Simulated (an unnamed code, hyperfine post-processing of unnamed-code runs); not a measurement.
# RbVBr3: working out a paramagnetic 87Rb shift

A spin-polarised calculation (DFT, PBEsol+U, plane-wave PAW, default files (PAW set soft_2), collinear spin, scalar-relativistic; the unnamed code) with all V moments parallel (S = 1.5 each) puts a spin density ρ↑ − ρ↓ of 0.05431 e/Å³, counted along the moments, at one Rb nucleus (12 V through links of 88 to 90° (18) and 161° (6)). Take g = 2, spin-only moments and Θ = 0 K (a pure Curie law); γ/2π of 87Rb is 13.9814 MHz/T.

**Task.** Find the contact field, the hyperfine constant and the contact shift at 340 K and 250 K, supposing that the crystal is a paramagnet with these local moments at both.

1. A spin density ρ_s carries a moment density μB ρ_s, and the contact field is B_c = (2μ₀/3) μB ρ_s. For 1 e/Å³ that is 7.769 T, so B_c = 0.4219 T.

2. With H = A S·I summed over the ions, A = γB_c/(2πS) = 13.9814 × 0.4219 / 1.5 = 3.93 MHz.

3. In a field B0 the paramagnet reaches only a fraction of saturation, M/M_sat = g μB (S + 1) B0 / [3 k_B (T − Θ)]. At 340 K this is 3.2927e-03 per tesla, or 1.55 % at 4.7 T.

4. The shift is that fraction of B_c over B0, so B0 drops out: δ = 0.4219 × 3.2927e-03 × 10⁶ = 1390 ppm at 340 K.

5. At 250 K it scales by (340 − Θ)/(250 − Θ) = 1.360, to 1890 ppm.

6. The sign says that the spin at the nucleus is parallel to the V moments, as where half-filled orbitals delocalise onto the site. Over this level and the 2 others of the session's ladder with the same moment and an open gap (any hybrids aside), the field runs from 0.353 to 0.513 T. Spin flips in this cell gave a rough Θ of -536 K, not relied on, which would scale the first shift by 0.39. Orbital and pseudocontact parts are not included.

Measured cost: 12 s on 4 threads of Arm Neoverse V2, shared host (unnamed code, SCF and fields at the nuclei, PBEsol+U, spin-polarised, RbVBr3, 10 atoms, k-mesh 4×4×4, cutoff 420 eV).

[Hosts, paths, dates, database ids (printed as entryN), source tags and the programs' standing remarks are cut or masked in the printed files.]
